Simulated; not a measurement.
# Li_Zn (0) in a 54-atom cell of ZnS (F-43m), part 3 of 3

Wanted: the geometry of Li_Zn at charge 0 in ZnS (F-43m), and the states that it brings. We take a cell of 54 host atoms with 1 Zn taken out and 1 Li put in.

Plane-wave PAW DFT, r2SCAN; relaxation and single points of a defect supercell.

So far: Set-up; Relaxation, r2SCAN; Levels and charges at this geometry.

### Step 3. Levels and charges at this geometry (continued)

Level of this step: plane-wave PAW DFT, r2SCAN; single point of a neutral defect supercell on the structure relaxed with r2SCAN; PAW set soft_1.

ELF of down spins in the ac plane at fractional y = 0.333, through the centre, with atoms of Zn and Li within 0.45 Å of it. It is the smooth field of the valence electrons, not physical close to the nuclei.

Ten even steps from '_' (0.00) to '@' (0.95), each cell a mean:
```
____..::**####**--..______..--######++::________..++######==..__
......::**%%%%%%##==........--##%%%%%%**--........++%%%%%%%%++::
::....::++%%%%%%%%##++::....--**%%%%%%%%##--......==##%%%%%%%%**
==::__..--**%%%%%%%%**--..__..==##%%@@%%%%**--....::++##%%%%%%##
==::______::++**##**++--..____..==##%%%%%%**--..____..==**####**
::..________..::::::::....________..------::..________....::::::
__................____............______::::______..........____
____..::======::..________..::==**++::__**@@**__::++++==::..____
____..::**####**--..______..--**%%%%##==..**##..::##%%%%**==..__
......::**%%%%%%##==........--##%%%%@@%%**..____::##@@%%%%%%++::
--....::++%%%%%%%%%%++::....--**%%%%%%@@%%**..__::**%%%%%%%%%%**
++::....--**%%%%%%%%**--......==##%%%%%%%%##--____--**%%%%%%%%##
==::______::==******++--..____..--++******++--..____::==++******
::..________..::::::::....______....::::::::....______..::::::::
__................____................______................____
____..::======::..________..::====--....______....--====::..____
____..::**####**--..______..--######++::________..==######==..__
......::**%%%%%%##==........--##%%%%%%##--........++%%%%%%%%++::
::....::++%%%%%%%%##++::....--##%%%%%%%%##==......==##%%%%%%%%**
==::__..--**%%%%%%%%**--..__..==##%%%%%%%%**::..__::++##%%%%%%##
==::______::++******++--..____..--++******++::______..==********
::..________..::::::::....______....::::::::....______..::::::::
__................____..................____................____
____..::======::..________..--====--::________....--====::..____
```
Columns run along a (11.4 Å), rows up along c (11.4 Å). Atoms in or near the plane, at fractional coordinates: Zn at (0.00, 0.00), Zn at (0.00, 0.34), Zn at (0.00, 0.67), Zn at (0.34, 0.00), Zn at (0.33, 0.33), Zn at (0.34, 0.67), Zn at (0.66, 0.00), Zn at (0.66, 0.34), Li at (0.67, 0.67).

Valence density in the ac plane at fractional y = 0.333, through the centre, with atoms of Zn and Li within 0.45 Å of it. It is the smooth field of the valence electrons, not physical close to the nuclei.

Ten steps, logarithmic in the rise over the least value, from '_' (0 e/Å³) to '@' (30 e/Å³), each cell a mean:
```
%%##--............--##%%**::..........::++%%##==............::**
----::....::::::::..::----::....::::::....::--::....::::::::..::
....____....::::::........__....::::::::......____....::::::::..
__________....::::....__________....::::..____________..::::::..
______________........______________......______________........
..______________........__________________________________......
==..__________..::==++--..______________::::______________::==++
@@**::________..::**@@@@++..__________..++**++..__________::++@@
%%##--............--##%%**::..........__::++++::____........--**
----::....::::::::..::----::....::::::..____..____....::::::..::
....____....::::::..............::::::::..__________..::::::::..
__________....::::::..__________..::::::..____________..::::::..
______________........____________..........____________........
..____________....::..______________..::::..______________..::::
++::__________..::++**--..__________..--****--..__________::==**
@@**::..______..::**@@%%==..________..==%%@@##--..________::++@@
%%**--............--##%%++::..........::==%%##==............::**
::--::....::::::::..::----::....::::::....::--::....::::::::....
..______..::::::::......____....::::::::....______....::::::::..
__________....::::....__________..::::::....__________..::::::..
______________........____________........______________........
..____________........______________........______________......
==::__________..::==++--..__________..--++++::..__________::==**
@@**::________..::**@@%%++..________..==%%@@##--..________::++@@
```
Columns run along a (11.4 Å), rows up along c (11.4 Å). Atoms in or near the plane, at fractional coordinates: Zn at (0.00, 0.00), Zn at (0.00, 0.34), Zn at (0.00, 0.67), Zn at (0.34, 0.00), Zn at (0.33, 0.33), Zn at (0.34, 0.67), Zn at (0.66, 0.00), Zn at (0.66, 0.34), Li at (0.67, 0.67).

From the caveats of place-levels on the r2SCAN run of this state at a 2×2×2 shifted mesh, each cut to its opening words:

- charge 0 (1 μB): its moments are held at its close (magnetization.spin_locking), by a field of 0.053 eV a Bohr magneton, and its energy and levels are of the state that this [...]
- charge 0 (1 μB): flagged: stability check not made

### Step 4. Results

| Quantity | Value |
| --- | --- |
| charge | 0 |
| total moment | 1.00 μB, locked in the input |
| energy gained in the first finished relaxation of this state as set up | 0.55 eV, from the randomly displaced start |
| largest displacement from the ideal sites | 0.05 Å |
| neighbours of Li47 | S 2.35, S 2.35, S 2.37, S 2.39, Zn 3.77, Zn 3.77, Zn 3.78, Zn 3.78, Zn 3.78, Zn 3.79, Zn 3.80, Zn 3.80, Zn 3.80, Zn 3.80 Å |
| move of Li47 off its site | 0.03 Å |
| states at the filling edge | filled in part |
| largest moment in an atom's sphere | 0.05 μB on S24; 1 other comes within a tenth of that |

In words: At charge 0 the cell relaxes by 0.55 eV from its start (a figure that depends in part on that start) in its first finished relaxation; after the last one (r2SCAN) atoms stand up to 0.05 Å from the ideal sites. place-levels (r2SCAN) holds charge 0 at 1 μB, and puts (+1/0) at 0.00 eV (with band filling) and (0/−1) at 0.08 eV above the valence top, with a gap of 2.70 eV. The energy fell by 0.554 eV from the randomly displaced start; against the sites as typed, S24 ends farthest off, by 0.05 Å, once the mean shift is taken out. Under r2SCAN at a 2×2×2 shifted mesh, some levels at the filling edge are filled in part, under a smearing of 0.01 eV. Under r2SCAN the spin or a carrier reads as spread out; as far as it is, those hyperfine couplings shrink as the cell grows and aren't those of a centre alone. Limits: r2SCAN makes the gap too small and tends to spread out bound carriers.

Measured cost of this study's runs, whether or not they are used above, on shared hosts:

| run | level | formula | atoms | charge | k-mesh | cutoff | hardware | runs | wall time |
| --- | --- | --- | --- | --- | --- | --- | --- | --- | --- |
| relaxation of atoms | r2SCAN | LiZn26S27 | 54 | -1 to +1 | 1×1×1 | 500 eV | 4 threads of Arm Neoverse V2 | 2 | 1.8 to 3.7 min each |
| relaxation of atoms | r2SCAN, spin-polarised | LiZn26S27 | 54 | 0 to +1 | 1×1×1 | 500 eV | 4 threads of Arm Neoverse V2 | 2 | 5.1 to 10 min each |
| write-host-input (post-processing) | r2SCAN | ZnS | 2 | 0 | – | – | 4 threads of Arm Neoverse V2 | 2 | 0.42 to 0.49 s each |
| relaxation of atoms and bands | r2SCAN | ZnS | 2 | 0 | 3×3×3 | 500 eV | 4 threads of Arm Neoverse V2 | 1 | 2.3 s |
| SCF, from a saved state | r2SCAN | LiZn26S27 | 54 | -1 to +1 | 2×2×2 | 500 eV | 4 threads of Arm Neoverse V2 | 2 | 2.5 to 3.2 min each |
| SCF, from a saved state | r2SCAN, spin-polarised | LiZn26S27 | 54 | 0 | 2×2×2 | 500 eV | 4 threads of Arm Neoverse V2 | 3 | 5.3 to 5.4 min each |
| SCF and fields at the nuclei, from a saved state | r2SCAN, spin-polarised | LiZn26S27 | 54 | 0 to +1 | 2×2×2 | 500 eV | 4 threads of Arm Neoverse V2 | 2 | 6.2 to 6.5 min each |
| SCF and bands | r2SCAN | ZnS | 2 | 0 | 6×6×6 | 500 eV | 4 threads of Arm Neoverse V2 | 1 | 2.2 s |
| place-levels (post-processing) | r2SCAN | LiZn26S27 | 54 | 0 | – | – | 4 threads of Arm Neoverse V2 | 1 | 0.38 s |
| cell relaxation | r2SCAN | ZnS | 2 | 0 | 9×9×9 | 500 eV | 4 threads of Arm Neoverse N1 | 1 | 6.3 s |
| DFPT phonons | PBEsol | ZnS | 2 | 0 | 8×8×8 | 420 eV | 4 threads of Arm Neoverse N1 | 1 | 22 s |
| SCF | r2SCAN | ZnS | 2 to 54 | 0 | 1×1×1 to 9×9×9 | 500 eV | 4 threads of Arm Neoverse N1 | 2 | 1.9 to 42 s each |
| cell relaxation | r2SCAN | Zn; Li; S | 1 to 24 | 0 | 6×3×2 to 15×15×15 | 500 eV | 2 threads of Arm Neoverse V2 | 3 | 3.8 s to 6.1 min each |

Each time is that of one step. Some steps read the files of earlier runs, which need not all be listed here.

[Logs are printed without paths, hosts, clocks, repeated set-up lines and the standing remarks that a program may print on its own settings, such as how far it seeks lower states.]

[Hosts, paths, dates, database ids (printed as entryN), source tags and the programs' standing remarks are cut or masked in the printed files.]

[A defect's name tells the site on which it was built; relaxed atoms can leave that site.]

[For some hosts the program warned that the k-mesh of the response run may be too coarse for force constants and the static dielectric constant; such warnings are not shown here.]
